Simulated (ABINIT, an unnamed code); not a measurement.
**KBr (Fm-3m): response to strain, field and displacements**

Wanted: the second derivatives of the energy of KBr (Fm-3m) by strain, field and displacement.

Program: ABINIT 10.8.3. Level of theory: DFT LDA, scalar-relativistic, plane waves, PseudoDojo norm-conserving pseudopotentials. Results are calculated unless marked as measured.

## Step 1: The structure

Symmetry: Fm-3m, No. 225, cubic system. The conventional cell has a = 6.600 Å, b = 6.600 Å, c = 6.600 Å, α = 90.00°, β = 90.00°, γ = 90.00°. Nearest to K lie 6 Br at 3.30 Å. Br has 6 K at 3.30 Å nearest. Farther neighbours and most contacts between anions are not listed.

## Step 2: A probe with smearing

A first run with smearing and empty bands tells whether the crystal has a gap, which decides between fixed occupations and smearing later on.

probe.abi reads:

```
# ground state
tolvrs 1.0d-08
prtden 1
prtwf 1

# basis, mesh and filling
ecut 32.0
ecutsm 0.5
ngkpt 6 6 6
nshiftk 1
shiftk 0.0 0.0 0.0
istwfk *1
occopt 7
tsmear 0.005
nband 14
nstep 100
diemac 9.0
prtebands 0
prtgsr 0

# cell and atoms
acell 8.819171838 8.819171838 8.819171838
rprim 
    -0.7071067812 0.0 0.7071067812
    0.0 0.7071067812 0.7071067812
    -0.7071067812 0.7071067812 0.0
ntypat 2
znucl 19 35
natom 2
typat 1 2
xred 
    0.0 0.0 0.0
    0.5 0.5 0.5
pp_dirpath "./pseudo"
pseudos "K.upf, Br.upf"
```

On the command line:

```
OMP_NUM_THREADS=1 mpirun -n 2 abinit probe.abi > probe.log
```

Numbers of over 12 decimals in the logs are rounded to 6 here.

probe.abo, the main output file:

```text
[banners, grids, parts of the stress and lines that vanish by symmetry left out]
- input  file    -> probe.abi
- output file    -> probe.abo
- root for input  files -> probei
[...]
Symmetries : space group Fm -3 m (#225); Bravais cF (face-center cubic)
[...]
mpw =        4279          nfft =      110592          nkpt =          16
[...]
== DATASET  1 ==================================================================
[...]
cutoff_energies: {ecut:  32.0, pawecutdg:  -1.0, }
[...]
ETOT  1  -45.809579490702    -4.581E+01 3.622E-02 8.349E+01
 ETOT  2  -45.831002776667    -2.142E-02 2.986E-02 5.026E+00
 ETOT  3  -45.831684686300    -6.819E-04 4.924E-03 2.390E-01
 ETOT  4  -45.831698319557    -1.363E-05 3.336E-03 2.262E-03
 ETOT  5  -45.831698400475    -8.092E-08 1.161E-03 1.515E-04
 ETOT  6  -45.831698415669    -1.519E-08 1.785E-03 6.411E-06
 ETOT  7  -45.831698416087    -4.181E-10 6.920E-04 6.258E-08
 ETOT  8  -45.831698416089    -1.876E-12 1.381E-03 7.205E-10
 At SCF step    8       vres2   =  7.20E-10 < tolvrs=  1.00E-08 =>converged.
[...]
sigma(1 1)=  5.61584941E-05  sigma(3 2)=  0.00000000E+00
  sigma(2 2)=  5.61584941E-05  sigma(3 1)=  0.00000000E+00
  sigma(3 3)=  5.61584941E-05  sigma(2 1)=  0.00000000E+00
[...]
convergence: {deltae: -1.876E-12, res2:  7.205E-10, residm:  1.381E-03, diffor: null, }
etotal    :  -4.58316984E+01
[...]
sigma(1 1)=  5.61584941E-05  sigma(3 2)=  0.00000000E+00
  sigma(2 2)=  5.61584941E-05  sigma(3 1)=  0.00000000E+00
  sigma(3 3)=  5.61584941E-05  sigma(2 1)=  0.00000000E+00
[...]
- sigma(1 1)=  1.65223994E+00  sigma(3 2)=  0.00000000E+00
- sigma(2 2)=  1.65223994E+00  sigma(3 1)=  0.00000000E+00
- sigma(3 3)=  1.65223994E+00  sigma(2 1)=  0.00000000E+00
[...]
fcart     -0.0000000000E+00 -0.0000000000E+00 -0.0000000000E+00
           strten      5.6158494055E-05  5.6158494055E-05  5.6158494055E-05
================================================================================

[key lines of the parts left out:]
pressure_GPa:  -1.6522E+00
```

Elapsed: 26 s, on 2 MPI ranks of Arm Neoverse N1, shared host.

Read from the output:

```
volume per atom   : 35.94 Å³
pressure          : -1.652 GPa
gap on the k-mesh : 4.032 eV
```

A gap of 4.0 eV opens on this mesh, so the crystal is taken as an insulator.

## Step 3: Relaxing the cell and atoms

Frequencies change by per cents with a per cent of volume, so the structure is first brought to rest at this level of theory.

relax.abi reads:

```
# relaxation
ionmov 2
optcell 2
dilatmx 1.08
ntime 40
tolmxf 1.0d-05
tolvrs 1.0d-14
prtwf 0
prtden 0
chksymtnons 0

# basis, mesh and filling
ecut 32.0
ecutsm 0.5
ngkpt 6 6 6
nshiftk 1
shiftk 0.0 0.0 0.0
istwfk *1
occopt 1
nband 8
nstep 100
diemac 9.0
prtebands 0
prtgsr 0

# cell and atoms
acell 8.819171838 8.819171838 8.819171838
rprim 
    -0.7071067812 0.0 0.7071067812
    0.0 0.7071067812 0.7071067812
    -0.7071067812 0.7071067812 0.0
ntypat 2
znucl 19 35
natom 2
typat 1 2
xred 
    0.0 0.0 0.0
    0.5 0.5 0.5
pp_dirpath "./pseudo"
pseudos "K.upf, Br.upf"
```

On the command line:

```
OMP_NUM_THREADS=1 mpirun -n 2 abinit relax.abi > relax.log
```

relax.abo, the main output file:

```text
[banners, grids, parts of the stress and lines that vanish by symmetry left out]
- input  file    -> relax.abi
- output file    -> relax.abo
- root for input  files -> relaxi
[...]
Symmetries : space group Fm -3 m (#225); Bravais cF (face-center cubic)
[...]
mpw =        5346          nfft =      125000          nkpt =          16
[...]
== DATASET  1 ==================================================================
[...]
cutoff_energies: {ecut:  32.0, pawecutdg:  -1.0, }
[...]
ETOT  1  -45.810471832370    -4.581E+01 7.215E-02 9.386E+01
 ETOT  2  -45.830973992168    -2.050E-02 7.477E-06 6.034E+00
 ETOT  3  -45.831689230677    -7.152E-04 1.159E-05 2.340E-01
 ETOT  4  -45.831698367642    -9.137E-06 8.701E-07 3.804E-03
 ETOT  5  -45.831698485722    -1.181E-07 9.672E-09 1.262E-04
[...]
At SCF step   12       vres2   =  2.62E-16 < tolvrs=  1.00E-14 =>converged.
[...]
sigma(1 1)=  5.61581284E-05  sigma(3 2)=  0.00000000E+00
  sigma(2 2)=  5.61581284E-05  sigma(3 1)=  0.00000000E+00
  sigma(3 3)=  5.61581284E-05  sigma(2 1)=  0.00000000E+00
[...]
convergence: {deltae:  2.160E-12, res2:  2.618E-16, residm:  1.016E-18, diffor: null, }
etotal    :  -4.58316985E+01
[...]
ETOT  1  -45.831768408625    -4.583E+01 2.006E-07 9.885E-01
[...]
At SCF step   11       vres2   =  3.22E-16 < tolvrs=  1.00E-14 =>converged.
[...]
sigma(1 1)=  5.42397917E-05  sigma(3 2)=  0.00000000E+00
  sigma(2 2)=  5.42397917E-05  sigma(3 1)=  0.00000000E+00
  sigma(3 3)=  5.42397917E-05  sigma(2 1)=  0.00000000E+00
[...]
convergence: {deltae: -1.990E-12, res2:  3.224E-16, residm:  1.504E-19, diffor: null, }
etotal    :  -4.58318336E+01
[...]
ETOT  1  -45.800345553756    -4.580E+01 3.009E-05 5.623E+02
[...]
At SCF step   13       vres2   =  2.30E-16 < tolvrs=  1.00E-14 =>converged.
[...]
sigma(1 1)= -1.92110248E-05  sigma(3 2)=  0.00000000E+00
  sigma(2 2)= -1.92110248E-05  sigma(3 1)=  0.00000000E+00
  sigma(3 3)= -1.92110248E-05  sigma(2 1)=  0.00000000E+00
[...]
convergence: {deltae:  1.066E-13, res2:  2.296E-16, residm:  6.380E-20, diffor: null, }
etotal    :  -4.58331249E+01
[...]
ETOT  1  -45.830870616725    -4.583E+01 4.419E-07 3.760E+01
[...]
At SCF step   12       vres2   =  5.38E-17 < tolvrs=  1.00E-14 =>converged.
[...]
sigma(1 1)=  3.28858451E-06  sigma(3 2)=  0.00000000E+00
  sigma(2 2)=  3.28858451E-06  sigma(3 1)=  0.00000000E+00
  sigma(3 3)=  3.28858451E-06  sigma(2 1)=  0.00000000E+00
[...]
convergence: {deltae:  2.494E-12, res2:  5.379E-17, residm:  4.721E-20, diffor: null, }
etotal    :  -4.58332259E+01
[...]
ETOT  1  -45.833179465731    -4.583E+01 2.473E-06 8.111E-01
[...]
At SCF step   10       vres2   =  7.92E-17 < tolvrs=  1.00E-14 =>converged.
[...]
sigma(1 1)=  1.51415656E-07  sigma(3 2)=  0.00000000E+00
  sigma(2 2)=  1.51415656E-07  sigma(3 1)=  0.00000000E+00
  sigma(3 3)=  1.51415656E-07  sigma(2 1)=  0.00000000E+00
[...]
convergence: {deltae: -2.196E-12, res2:  7.920E-17, residm:  1.166E-18, diffor: null, }
etotal    :  -4.58332293E+01
[...]
ETOT  1  -45.833229211885    -4.583E+01 7.458E-09 1.882E-03
[...]
ETOT  8  -45.833229327758     4.597E-12 1.554E-17 8.506E-14
 ETOT  9  -45.833229327758     2.558E-13 3.033E-19 1.240E-15
 At SCF step    9       vres2   =  1.24E-15 < tolvrs=  1.00E-14 =>converged.
[...]
sigma(1 1)= -2.59501789E-09  sigma(3 2)=  0.00000000E+00
  sigma(2 2)= -2.59501789E-09  sigma(3 1)=  0.00000000E+00
  sigma(3 3)= -2.59501790E-09  sigma(2 1)=  0.00000000E+00
[...]
convergence: {deltae:  2.558E-13, res2:  1.240E-15, residm:  3.033E-19, diffor: null, }
etotal    :  -4.58332293E+01
[...]
At Broyd/MD step   6, gradients are converged :
[...]
sigma(1 1)= -2.59501789E-09  sigma(3 2)=  0.00000000E+00
  sigma(2 2)= -2.59501789E-09  sigma(3 1)=  0.00000000E+00
  sigma(3 3)= -2.59501790E-09  sigma(2 1)=  0.00000000E+00
[...]
- sigma(1 1)= -7.63480624E-05  sigma(3 2)=  0.00000000E+00
- sigma(2 2)= -7.63480624E-05  sigma(3 1)=  0.00000000E+00
- sigma(3 3)= -7.63480624E-05  sigma(2 1)=  0.00000000E+00
[...]
fcart     -0.0000000000E+00 -0.0000000000E+00 -0.0000000000E+00
           strten     -2.5950178944E-09 -2.5950178944E-09 -2.5950178950E-09
================================================================================

[key lines of the parts left out:]
pressure_GPa:   7.6348E-05
Total energy (etotal) [Ha]= -4.58332293277577E+01
```

It took 2.3 min on 2 MPI ranks; 4.6 min of CPU time.

Relaxation path:

```tsv
step	energy less that of the first step (eV)	largest force (eV/Å)	volume (Å³)
1	0.0000	0.0000	71.87
2	-0.0037	0.0000	71.51
3	-0.0388	0.0000	62.96
4	-0.0416	0.0000	64.93
5	-0.0417	0.0000	64.63
6	-0.0417	0.0000	64.62
```

```tsv
conventional cell, symmetrised	before	after	change
a (Å)	6.600	6.370	-3.5 %
b (Å)	6.600	6.370	-3.5 %
c (Å)	6.600	6.370	-3.5 %
volume (Å³/atom)	35.94	32.31	-10.1 %
```

Final coordinates:

```xyz
2
Lattice="-3.1850 0.0000 3.1850 0.0000 3.1850 3.1850 -3.1850 3.1850 0.0000" Properties=species:S:1:pos:R:3 pbc="T T T"
K     0.0000    0.0000    0.0000
Br   -3.1850    3.1850    3.1850
```

Numbers from this step:

```yaml
volume_per_atom: 32.31 Å³
pressure: 7.63e-5 GPa
```

The volume changes by -10.1 % in this run and stands -10.1 % from the first cell.

## Step 4: Ground state

First-order wavefunctions inherit every error of the ground state, hence the very tight tolvrs. ecutsm smooths the kinetic energy at the cutoff, which the strain response needs since the basis changes with the cell.

gs.abi, as its differences from probe.abi of step 2:

```diff
@@ -1,3 +1,3 @@
 # ground state
-tolvrs 1.0d-08
+tolvrs 1.0d-16
 prtden 1
@@ -12,5 +12,4 @@
 istwfk *1
-occopt 7
-tsmear 0.005
-nband 14
+occopt 1
+nband 8
 nstep 100
@@ -21,3 +20,3 @@
 # cell and atoms
-acell 8.819171838 8.819171838 8.819171838
+acell 8.511799879 8.511799879 8.511799879
 rprim
```

On the command line:

```
OMP_NUM_THREADS=1 mpirun -n 2 abinit gs.abi > gs.log
```

gs.abo, the main output file:

```text
[banners, grids, parts of the stress and lines that vanish by symmetry left out]
- input  file    -> gs.abi
- output file    -> gs.abo
- root for input  files -> gsi
[...]
Symmetries : space group Fm -3 m (#225); Bravais cF (face-center cubic)
[...]
mpw =        3812          nfft =       91125          nkpt =          16
[...]
== DATASET  1 ==================================================================
[...]
cutoff_energies: {ecut:  32.0, pawecutdg:  -1.0, }
[...]
ETOT  1  -45.793652896163    -4.579E+01 6.881E-02 4.268E+01
 ETOT  2  -45.833163100530    -3.951E-02 1.825E-04 7.317E-01
 ETOT  3  -45.833223570652    -6.047E-05 1.099E-06 8.854E-02
 ETOT  4  -45.833228773235    -5.203E-06 4.946E-07 3.659E-03
 ETOT  5  -45.833229204842    -4.316E-07 9.696E-09 5.102E-04
[...]
ETOT 13  -45.833229262061    -4.903E-13 1.569E-19 3.017E-16
 ETOT 14  -45.833229262062    -1.258E-12 3.877E-21 5.848E-18
 At SCF step   14       vres2   =  5.85E-18 < tolvrs=  1.00E-16 =>converged.
[...]
sigma(1 1)= -2.62917972E-09  sigma(3 2)=  0.00000000E+00
  sigma(2 2)= -2.62917972E-09  sigma(3 1)=  0.00000000E+00
  sigma(3 3)= -2.62917972E-09  sigma(2 1)=  0.00000000E+00
[...]
convergence: {deltae: -1.258E-12, res2:  5.848E-18, residm:  3.877E-21, diffor: null, }
etotal    :  -4.58332293E+01
[...]
sigma(1 1)= -2.62917972E-09  sigma(3 2)=  0.00000000E+00
  sigma(2 2)= -2.62917972E-09  sigma(3 1)=  0.00000000E+00
  sigma(3 3)= -2.62917972E-09  sigma(2 1)=  0.00000000E+00
[...]
- sigma(1 1)= -7.73531378E-05  sigma(3 2)=  0.00000000E+00
- sigma(2 2)= -7.73531378E-05  sigma(3 1)=  0.00000000E+00
- sigma(3 3)= -7.73531378E-05  sigma(2 1)=  0.00000000E+00
[...]
fcart     -0.0000000000E+00 -0.0000000000E+00 -0.0000000000E+00
           strten     -2.6291797153E-09 -2.6291797153E-09 -2.6291797155E-09
================================================================================

[key lines of the parts left out:]
pressure_GPa:   7.7353E-05
```

The job ended after 25 s (2 MPI ranks).

This step gave:

- pressure: 7.74e-5 GPa

The cell stands at 7.7e-5 GPa, close enough for phonons.

## Step 5: The gap at rest

Empty bands on the ground state's density check that the gap assumed so far is there in this cell.

gap.abi reads:

```
# empty bands on the ground state's density
iscf -2
getden_filepath "gso_DEN"
tolwfr 1.0d-12
nbdbuf 2
prtwf 0

# basis, mesh and filling
ecut 32.0
ecutsm 0.5
ngkpt 6 6 6
nshiftk 1
shiftk 0.0 0.0 0.0
istwfk *1
occopt 1
nband 12
nstep 100
diemac 9.0
prtebands 0
prtgsr 0

# cell and atoms
acell 8.511799879 8.511799879 8.511799879
rprim 
    -0.7071067812 0.0 0.7071067812
    0.0 0.7071067812 0.7071067812
    -0.7071067812 0.7071067812 0.0
ntypat 2
znucl 19 35
natom 2
typat 1 2
xred 
    0.0 0.0 0.0
    0.5 0.5 0.5
pp_dirpath "./pseudo"
pseudos "K.upf, Br.upf"
```

On the command line:

```
OMP_NUM_THREADS=1 mpirun -n 2 abinit gap.abi > gap.log
```

gap.abo, the main output file:

```text
[banners, grids, parts of the stress and lines that vanish by symmetry left out]
- input  file    -> gap.abi
- output file    -> gap.abo
- root for input  files -> gapi
[...]
Symmetries : space group Fm -3 m (#225); Bravais cF (face-center cubic)
[...]
mpw =        3812          nfft =       91125          nkpt =          16
[...]
== DATASET  1 ==================================================================
[...]
cutoff_energies: {ecut:  32.0, pawecutdg:  -1.0, }
[...]
-outvars: echo values of variables after computation
            acell      8.5117998790E+00  8.5117998790E+00  8.5117998790E+00 Bohr
================================================================================
```

Run time: 24 s. Hardware: 2 MPI ranks; 47 s of CPU time.

This step gave:

```
gap on the k-mesh : 4.325 eV
```

In this cell the gap on the mesh is 4.3 eV, direct, so fixed occupations hold.

[end of part 1 of 3]

[Host names and launcher messages were left out of these logs when they were recorded.]

[Logs are printed without paths, hosts, clocks, repeated set-up lines and the standing remarks that a program may print on its own settings, such as how far it seeks lower states.]

[Hosts, paths, dates, database ids (printed as entryN), source tags and the programs' standing remarks are cut or masked in the printed files.]
